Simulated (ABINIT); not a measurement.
# TePb (Fm-3m): G0W0 in ABINIT against the wavefunction cutoff in GW

Wanted: the cheapest wavefunction cutoff in GW that holds the gap of TePb (Fm-3m).

Method: PBE and many-body steps on it, plane waves, in ABINIT 10.8.3.

**1. Starting point**

It takes space group Fm-3m (No. 225, cubic). Conventional cell: a = 6.462 Å, b = 6.462 Å, c = 6.462 Å, α = 90.00°, β = 90.00°, γ = 90.00°. Nearest to Te lie 6 Pb at 3.23 Å. Nearest to Pb lie 6 Te at 3.23 Å. Farther neighbours and most contacts between anions are not listed.

The cell and positions come from the Crystallography Open Database and are kept as given unless a step says otherwise. Spin-orbit coupling is left out unless a step names it.

**2. Screening, 4×4×4 mesh, 124 bands, screening to 163.3 eV**

This step: ABINIT 10.8.3; RPA screening on PBE, plane waves, norm-conserving pseudopotentials.

The RPA dielectric matrix is built and inverted for each q.

Input file run.abi:

```
acell 3*1.0 Angstrom
rprim 
  -0.000000000000 3.231000000000 3.231000000000
  3.231000000000 0.000000000000 3.231000000000
  3.231000000000 3.231000000000 0.000000000000
ntypat 2
znucl 52 82
natom 2
typat 1 2
xred 
  0.500000000000 0.500000000000 0.500000000000
  0.000000000000 0.000000000000 0.000000000000
pp_dirpath "pseudos"
pseudos "Te.upf, Pb.upf"
ecut 34
ngkpt 4 4 4
nshiftk 1
shiftk 0 0 0
kptopt 1
chksymbreak 0
istwfk *1
occopt 1
irdwfk 1
optdriver 3
nband 124
ecuteps 6
inclvkb 2
awtr 1
symchi 1
ecutwfn 10.2
indata_prefix "in"
outdata_prefix "out"
tmpdata_prefix "tmp"
```

On the command line:

```sh
$ OMP_NUM_THREADS=1 mpirun -n 8 abinit run.abi > log
```

Log:

```text
.Version 10.8.3 of ABINIT. v10.8.2 released Aug 2026.

 Symmetries : space group Fm -3 m (#225); Bravais cF (face-center cubic)
[... echo of the input left out ...]
== DATASET  1 ==================================================================
-   mpi_nproc: 8, omp_nthreads: 1 (-1 if OMP is not activated)

--- !DatasetInfo
iteration_state: {dtset: 1, }
dimensions: {natom: 2, nkpt: 8, mband: 124, nsppol: 1, nspinor: 1, nspden: 1, mpw: 725, }
cutoff_energies: {ecut:  10.2, pawecutdg:  -1.0, }
electrons: {nelect:   3.00000000E+01, charge:   0.00000000E+00, occopt:   1.00000000E+00, tsmear:   1.00000000E-02, }

 SCREENING: Calculation of the susceptibility and dielectric matrices

 Based on a program developped by R.W. Godby, V. Olevano, G. Onida, and L. Reining.
 Incorporated in ABINIT by V. Olevano, G.-M. Rignanese, and M. Torrent.
.Using double precision arithmetic ; gwpc =  8

[... cell and pseudopotentials left out ...]
--------------------------------------------------------------------------------

 ==== K-mesh for the wavefunctions ====
 Number of points in the irreducible wedge :     8
[... list of points left out ...]
 Together with 48 symmetry operations and time-reversal symmetry
 yields    64 points in the full Brillouin Zone.

 ==== Q-mesh for the screening function ====
 Number of points in the irreducible wedge :     8
[... list of points left out ...]
 Together with 48 symmetry operations and time-reversal symmetry
 yields    64 points in the full Brillouin Zone.

 setmesh: FFT mesh size selected  =    24x   24x   24
          total number of points  =        13824

 vcoul_init : cutoff-mode = AUXILIARY_FUNCTION
 q-points for optical limit:   1
     1)      0.000010    0.000020    0.000030

- screening: taking advantage of time-reversal symmetry
- Maximum band index for partially occupied states nbvw = 15
- Remaining bands to be divided among processors   nbcw = 109
- Number of bands treated by each node ~13

 Number of electrons calculated from density =   28.7221; Expected =   30.0000
 average of density, n =  0.063093
 r_s =    1.5583
 omega_plasma =   24.2295 [eV]

 calculating chi0 at frequencies [eV] :
  1    0.000000E+00    0.000000E+00
  2    0.000000E+00    2.422955E+01

--------------------------------------------------------------------------------
  q-point number  1        q = ( 0.000000, 0.000000, 0.000000) [r.l.u.]
--------------------------------------------------------------------------------
[... chi0 elements left out ...]
 For q-point:  0.000010 0.000020 0.000030
  dielectric constant =  38.6568
  dielectric constant without local fields =  41.7301

  Average fulfillment of the sum rule on Im[epsilon] for q-point    1 :     88.84  [%]
[... wings left out ...]
  q-point number  2        q = ( 0.250000, 0.000000, 0.000000) [r.l.u.]
--------------------------------------------------------------------------------
[... chi0 elements left out ...]
  Average fulfillment of the sum rule on Im[epsilon] for q-point    2 :    143.11  [%]

 [... 6 further q-points ...]
```

Elapsed: 19 s, on 8 MPI ranks of Intel Xeon Platinum 8488C (Sapphire Rapids), shared host; peak memory 1 GiB.

Numbers from this step:

- ε∞ with local fields, on this mesh, along the program's q direction: 38.66
- the same without local fields: 41.73
- plasma frequency: 24.23 eV
- plane waves in the screening matrix: 331

Local fields lower ε∞ by 7 %.

**3. 10.2 Ha**

This step: G0W0 on PBE, plane waves, norm-conserving pseudopotentials.

Edit run.abi of step 2 so:

```diff
@@ -23,8 +23,17 @@
 irdwfk 1
-optdriver 3
+optdriver 4
 nband 124
+gwcalctyp 0
+ecutsigx 10.2
+symsigma 1
+nkptgw 2
+kptgw 
+  0.5000000000 0.0000000000 0.0000000000
+  0.0000000000 0.0000000000 0.0000000000
+bdgw 
+  13 18
+  13 18
 ecuteps 6
-inclvkb 2
-awtr 1
-symchi 1
+irdscr 1
+ppmodel 1
 ecutwfn 10.2
```

Log:

```text
.Version 10.8.3 of ABINIT. v10.8.2 released Aug 2026.

 Symmetries : space group Fm -3 m (#225); Bravais cF (face-center cubic)
[... echo of the input left out ...]
== DATASET  1 ==================================================================
-   mpi_nproc: 8, omp_nthreads: 1 (-1 if OMP is not activated)

--- !DatasetInfo
iteration_state: {dtset: 1, }
dimensions: {natom: 2, nkpt: 8, mband: 124, nsppol: 1, nspinor: 1, nspden: 1, mpw: 725, }
cutoff_energies: {ecut:  10.2, pawecutdg:  -1.0, }
electrons: {nelect:   3.00000000E+01, charge:   0.00000000E+00, occopt:   1.00000000E+00, tsmear:   1.00000000E-02, }

 SIGMA: Calculation of the GW corrections

 Based on a program developped by R.W. Godby, V. Olevano, G. Onida, and L. Reining.
 Incorporated in ABINIT by V. Olevano, G.-M. Rignanese, and M. Torrent.
.Using double precision arithmetic ; gwpc =  8

[... cell and pseudopotentials left out ...]
--------------------------------------------------------------------------------

 ==== K-mesh for the wavefunctions ====
 Number of points in the irreducible wedge :     8
[... list of points left out ...]
 Together with 48 symmetry operations and time-reversal symmetry
 yields    64 points in the full Brillouin Zone.

 ==== Q-mesh for screening function ====
 Number of points in the irreducible wedge :     8
[... list of points left out ...]
 Together with 48 symmetry operations and time-reversal symmetry
 yields    64 points in the full Brillouin Zone.

 vcoul_init : cutoff-mode = AUXILIARY_FUNCTION
 q-points for optical limit:   1
     1)      0.000010    0.000020    0.000030
 setmesh: FFT mesh size selected  =    25x   25x   25
          total number of points  =        15625

 Number of electrons calculated from density =   28.7221; Expected =   30.0000
 average of density, n =  0.063093
 r_s =    1.5583
 omega_plasma =   24.2295 [eV]

 === KS Band Gaps ===
  >>>> For spin  1
   Minimum direct gap =   0.7358 [eV], located at k-point      :   0.5000  0.0000  0.0000
   Fundamental gap    =   0.7358 [eV], Top of valence bands at :   0.5000  0.0000  0.0000
                                       Bottom of conduction at :   0.5000  0.0000  0.0000
 SIGMA fundamental parameters:
 PLASMON POLE MODEL  1
 number of plane-waves for SigmaX                  725
 number of plane-waves for SigmaC and W            331
 number of plane-waves for wavefunctions           725
 number of bands                                   124
 number of independent spin polarizations            1
 number of spinorial components                      1
 number of k-points in IBZ                           8
 number of q-points in IBZ                           8
 number of symmetry operations                      48
 number of k-points in BZ                           64
 number of q-points in BZ                           64
 number of frequencies for dSigma/dE                 9
 frequency step for dSigma/dE [eV]                0.25
 number of omega for Sigma on real axis              0
 max omega for Sigma on real axis  [eV]           0.00
 zcut for avoiding poles [eV]                     0.10

 EPSILON^-1 parameters (SCR file):
 dimension of the eps^-1 matrix on file            331
 dimension of the eps^-1 matrix used               331
 number of plane-waves for wavefunctions           725
 number of bands                                   124
 number of q-points in IBZ                           8
 number of frequencies                               2
 number of real frequencies                          1
 number of imag frequencies                          1

 matrix elements of self-energy operator (all in [eV])

 Perturbative Calculation

--- !SelfEnergy_ee
iteration_state: {dtset: 1, }
kpoint     : [   0.500,    0.000,    0.000, ]
spin       : 1
KS_gap     :    0.736
QP_gap     :    1.121
Delta_QP_KS:    0.386
data: !SigmaeeData |
     Band     E0 <VxcDFT>   SigX SigC(E0)      Z dSigC/dE  Sig(E)    E-E0       E
       13   3.289 -11.891 -14.372   1.617   0.783  -0.276 -12.568  -0.676   2.613
       14   3.289 -11.891 -14.372   1.617   0.783  -0.276 -12.568  -0.676   2.613
       15   4.179 -12.227 -13.833   0.770   0.792  -0.263 -12.888  -0.661   3.518
       16   4.915  -9.857  -7.166  -3.035   0.802  -0.247 -10.132  -0.276   4.639
       17   5.451  -9.958  -7.458  -2.898   0.799  -0.251 -10.276  -0.318   5.132
       18   5.451  -9.958  -7.458  -2.898   0.799  -0.251 -10.276  -0.318   5.132

--- !SelfEnergy_ee
iteration_state: {dtset: 1, }
kpoint     : [   0.000,    0.000,    0.000, ]
spin       : 1
KS_gap     :    5.441
QP_gap     :    5.874
Delta_QP_KS:    0.433
data: !SigmaeeData |
     Band     E0 <VxcDFT>   SigX SigC(E0)      Z dSigC/dE  Sig(E)    E-E0       E
[...]
16   8.279 -10.851  -7.383  -3.946   0.783  -0.278 -11.226  -0.375   7.905
       17   8.279 -10.851  -7.383  -3.946   0.783  -0.278 -11.226  -0.375   7.905
       18   8.279 -10.851  -7.383  -3.946   0.783  -0.278 -11.226  -0.375   7.905

== END DATASET(S) ==============================================================
================================================================================

 -outvars: echo values of variables after computation  --------
           etotal      0.0000000000E+00
            nband         124
             nkpt           8
          spgroup         225
 [... the other variables as echoed above ...]

 Calculation completed.
```

The job ended after 12 s (8 MPI ranks; peak memory 1.3 GiB; 92 s of CPU time).

Numbers from this step:

```yaml
g0w0_gap_on_the_points_computed: 1.121 eV
starting_gap_on_the_mesh: 0.7358 eV
k_of_the_valence_top: 0.5, 0, 0
k_of_the_conduction_bottom: 0.5, 0, 0
z_at_the_valence_top: 0.792
z_at_the_conduction_bottom: 0.802
least_direct_g0w0_gap_on_the_computed_points: 1.121 eV
```

**4. Screening, 4×4×4 mesh, 124 bands, screening to 163.3 eV**

This step: RPA screening on PBE, plane waves, norm-conserving pseudopotentials.

Edit run.abi of step 3 so:

```diff
@@ -23,18 +23,9 @@
 irdwfk 1
-optdriver 4
+optdriver 3
 nband 124
-gwcalctyp 0
-ecutsigx 10.2
-symsigma 1
-nkptgw 2
-kptgw 
-  0.5000000000 0.0000000000 0.0000000000
-  0.0000000000 0.0000000000 0.0000000000
-bdgw 
-  13 18
-  13 18
 ecuteps 6
-irdscr 1
-ppmodel 1
-ecutwfn 10.2
+inclvkb 2
+awtr 1
+symchi 1
+ecutwfn 17
 indata_prefix "in"
```

Log:

```text
.Version 10.8.3 of ABINIT. v10.8.2 released Aug 2026.

 Symmetries : space group Fm -3 m (#225); Bravais cF (face-center cubic)
[... echo of the input left out ...]
== DATASET  1 ==================================================================
-   mpi_nproc: 8, omp_nthreads: 1 (-1 if OMP is not activated)

--- !DatasetInfo
iteration_state: {dtset: 1, }
dimensions: {natom: 2, nkpt: 8, mband: 124, nsppol: 1, nspinor: 1, nspden: 1, mpw: 1540, }
cutoff_energies: {ecut:  17.0, pawecutdg:  -1.0, }
electrons: {nelect:   3.00000000E+01, charge:   0.00000000E+00, occopt:   1.00000000E+00, tsmear:   1.00000000E-02, }

 SCREENING: Calculation of the susceptibility and dielectric matrices

 Based on a program developped by R.W. Godby, V. Olevano, G. Onida, and L. Reining.
 Incorporated in ABINIT by V. Olevano, G.-M. Rignanese, and M. Torrent.
.Using double precision arithmetic ; gwpc =  8

[... cell and pseudopotentials left out ...]
--------------------------------------------------------------------------------

 ==== K-mesh for the wavefunctions ====
 Number of points in the irreducible wedge :     8
[... list of points left out ...]
 Together with 48 symmetry operations and time-reversal symmetry
 yields    64 points in the full Brillouin Zone.

 ==== Q-mesh for the screening function ====
 Number of points in the irreducible wedge :     8
[... list of points left out ...]
 Together with 48 symmetry operations and time-reversal symmetry
 yields    64 points in the full Brillouin Zone.

 setmesh: FFT mesh size selected  =    25x   25x   25
          total number of points  =        15625

 vcoul_init : cutoff-mode = AUXILIARY_FUNCTION
 q-points for optical limit:   1
     1)      0.000010    0.000020    0.000030

- screening: taking advantage of time-reversal symmetry
- Maximum band index for partially occupied states nbvw = 15
- Remaining bands to be divided among processors   nbcw = 109
- Number of bands treated by each node ~13

 Number of electrons calculated from density =   29.8851; Expected =   30.0000
 average of density, n =  0.065647
 r_s =    1.5378
 omega_plasma =   24.7152 [eV]

 calculating chi0 at frequencies [eV] :
  1    0.000000E+00    0.000000E+00
  2    0.000000E+00    2.471522E+01

--------------------------------------------------------------------------------
  q-point number  1        q = ( 0.000000, 0.000000, 0.000000) [r.l.u.]
--------------------------------------------------------------------------------
[... chi0 elements left out ...]
 For q-point:  0.000010 0.000020 0.000030
  dielectric constant =  38.7109
  dielectric constant without local fields =  41.7907

  Average fulfillment of the sum rule on Im[epsilon] for q-point    1 :     86.88  [%]
[... wings left out ...]
  q-point number  2        q = ( 0.250000, 0.000000, 0.000000) [r.l.u.]
--------------------------------------------------------------------------------
[... chi0 elements left out ...]
  Average fulfillment of the sum rule on Im[epsilon] for q-point    2 :    114.45  [%]

 [... 6 further q-points ...]
```

Wall time 16 s (8 MPI ranks); peak memory 1.1 GiB.

This step gave:

```yaml
eps_infinity_with_local_fields_on_this_mesh_along_the_program_s_q_direction: 38.71
the_same_without_local_fields: 41.79
plasma_frequency: 24.72 eV
plane_waves_in_the_screening_matrix: 331
```

**5. 17 Ha**

The self-energy is evaluated for the states that the input lists, and the levels follow from it, in one-shot runs by the linearised quasiparticle equation.

This step: G0W0 on PBE, plane waves, norm-conserving pseudopotentials.

Edit run.abi of step 4 so:

```diff
@@ -23,8 +23,17 @@
 irdwfk 1
-optdriver 3
+optdriver 4
 nband 124
+gwcalctyp 0
+ecutsigx 17
+symsigma 1
+nkptgw 2
+kptgw 
+  0.5000000000 0.0000000000 0.0000000000
+  0.0000000000 0.0000000000 0.0000000000
+bdgw 
+  13 18
+  13 18
 ecuteps 6
-inclvkb 2
-awtr 1
-symchi 1
+irdscr 1
+ppmodel 1
 ecutwfn 17
```

Log:

```text
.Version 10.8.3 of ABINIT. v10.8.2 released Aug 2026.

 Symmetries : space group Fm -3 m (#225); Bravais cF (face-center cubic)
[... echo of the input left out ...]
== DATASET  1 ==================================================================
-   mpi_nproc: 8, omp_nthreads: 1 (-1 if OMP is not activated)

--- !DatasetInfo
iteration_state: {dtset: 1, }
dimensions: {natom: 2, nkpt: 8, mband: 124, nsppol: 1, nspinor: 1, nspden: 1, mpw: 1540, }
cutoff_energies: {ecut:  17.0, pawecutdg:  -1.0, }
electrons: {nelect:   3.00000000E+01, charge:   0.00000000E+00, occopt:   1.00000000E+00, tsmear:   1.00000000E-02, }

 SIGMA: Calculation of the GW corrections

 Based on a program developped by R.W. Godby, V. Olevano, G. Onida, and L. Reining.
 Incorporated in ABINIT by V. Olevano, G.-M. Rignanese, and M. Torrent.
.Using double precision arithmetic ; gwpc =  8

[... cell and pseudopotentials left out ...]
--------------------------------------------------------------------------------

 ==== K-mesh for the wavefunctions ====
 Number of points in the irreducible wedge :     8
[... list of points left out ...]
 Together with 48 symmetry operations and time-reversal symmetry
 yields    64 points in the full Brillouin Zone.

 ==== Q-mesh for screening function ====
 Number of points in the irreducible wedge :     8
[... list of points left out ...]
 Together with 48 symmetry operations and time-reversal symmetry
 yields    64 points in the full Brillouin Zone.

 vcoul_init : cutoff-mode = AUXILIARY_FUNCTION
 q-points for optical limit:   1
     1)      0.000010    0.000020    0.000030
 setmesh: FFT mesh size selected  =    36x   36x   36
          total number of points  =        46656

 Number of electrons calculated from density =   29.8851; Expected =   30.0000
[...]
number of omega for Sigma on real axis              0
 max omega for Sigma on real axis  [eV]           0.00
 zcut for avoiding poles [eV]                     0.10

 EPSILON^-1 parameters (SCR file):
 dimension of the eps^-1 matrix on file            331
 dimension of the eps^-1 matrix used               331
 number of plane-waves for wavefunctions          1471
 number of bands                                   124
 number of q-points in IBZ                           8
 number of frequencies                               2
 number of real frequencies                          1
 number of imag frequencies                          1

 matrix elements of self-energy operator (all in [eV])

 Perturbative Calculation

--- !SelfEnergy_ee
iteration_state: {dtset: 1, }
kpoint     : [   0.500,    0.000,    0.000, ]
spin       : 1
KS_gap     :    0.736
QP_gap     :    1.088
Delta_QP_KS:    0.352
data: !SigmaeeData |
     Band     E0 <VxcDFT>   SigX SigC(E0)      Z dSigC/dE  Sig(E)    E-E0       E
       13   3.289 -11.787 -14.353   1.598   0.783  -0.276 -12.545  -0.758   2.532
       14   3.289 -11.787 -14.353   1.598   0.783  -0.276 -12.545  -0.758   2.532
       15   4.179 -12.148 -13.777   0.756   0.792  -0.263 -12.839  -0.692   3.487
[...]
--- !SelfEnergy_ee
iteration_state: {dtset: 1, }
kpoint     : [   0.000,    0.000,    0.000, ]
spin       : 1
KS_gap     :    5.441
QP_gap     :    5.912
Delta_QP_KS:    0.471
data: !SigmaeeData |
     Band     E0 <VxcDFT>   SigX SigC(E0)      Z dSigC/dE  Sig(E)    E-E0       E
[...]
17   8.279 -10.801  -7.344  -3.967   0.783  -0.278 -11.200  -0.399   7.880
       18   8.279 -10.801  -7.344  -3.967   0.783  -0.278 -11.200  -0.399   7.880

== END DATASET(S) ==============================================================
================================================================================

 -outvars: echo values of variables after computation  --------
           etotal      0.0000000000E+00
            nband         124
             nkpt           8
          spgroup         225
 [... the other variables as echoed above ...]

 Calculation completed.
```

Elapsed: 11 s, on 8 MPI ranks; peak memory 1.4 GiB.

This step gave:

```
G0W0 gap on the points computed              : 1.088 eV
starting gap on the mesh                     : 0.7358 eV
k of the valence top                         : 0.5, 0, 0
k of the conduction bottom                   : 0.5, 0, 0
Z at the valence top                         : 0.792
Z at the conduction bottom                   : 0.801
least direct G0W0 gap on the computed points : 1.088 eV
```

The gap on the mesh goes from 0.74 eV to 1.09 eV, a correction of +0.35 eV.

(Continued in part 2 of 2.)

[Paths, hosts, dates, memory and timing lines, banners, echoed tables and standing remarks are left out of the program output.]

[Logs are printed without paths, hosts, clocks, repeated set-up lines and the standing remarks that a program may print on its own settings, such as how far it seeks lower states.]

[Runs of the session that timed out or met a known fault of the program may be left out.]

[Hosts, paths, dates, database ids (printed as entryN), source tags and the programs' standing remarks are cut or masked in the printed files.]

[G0W0 gaps are taken among the corrected bands and points alone; a level outside them can change the order at an edge.]

[Where the unnamed code stands beside ABINIT at settings called matched, ABINIT's density can come from a denser mesh and the files from another edition; pairs whose starting gaps differed by over 0.03 eV were left out, so agreement reads better than it is.]
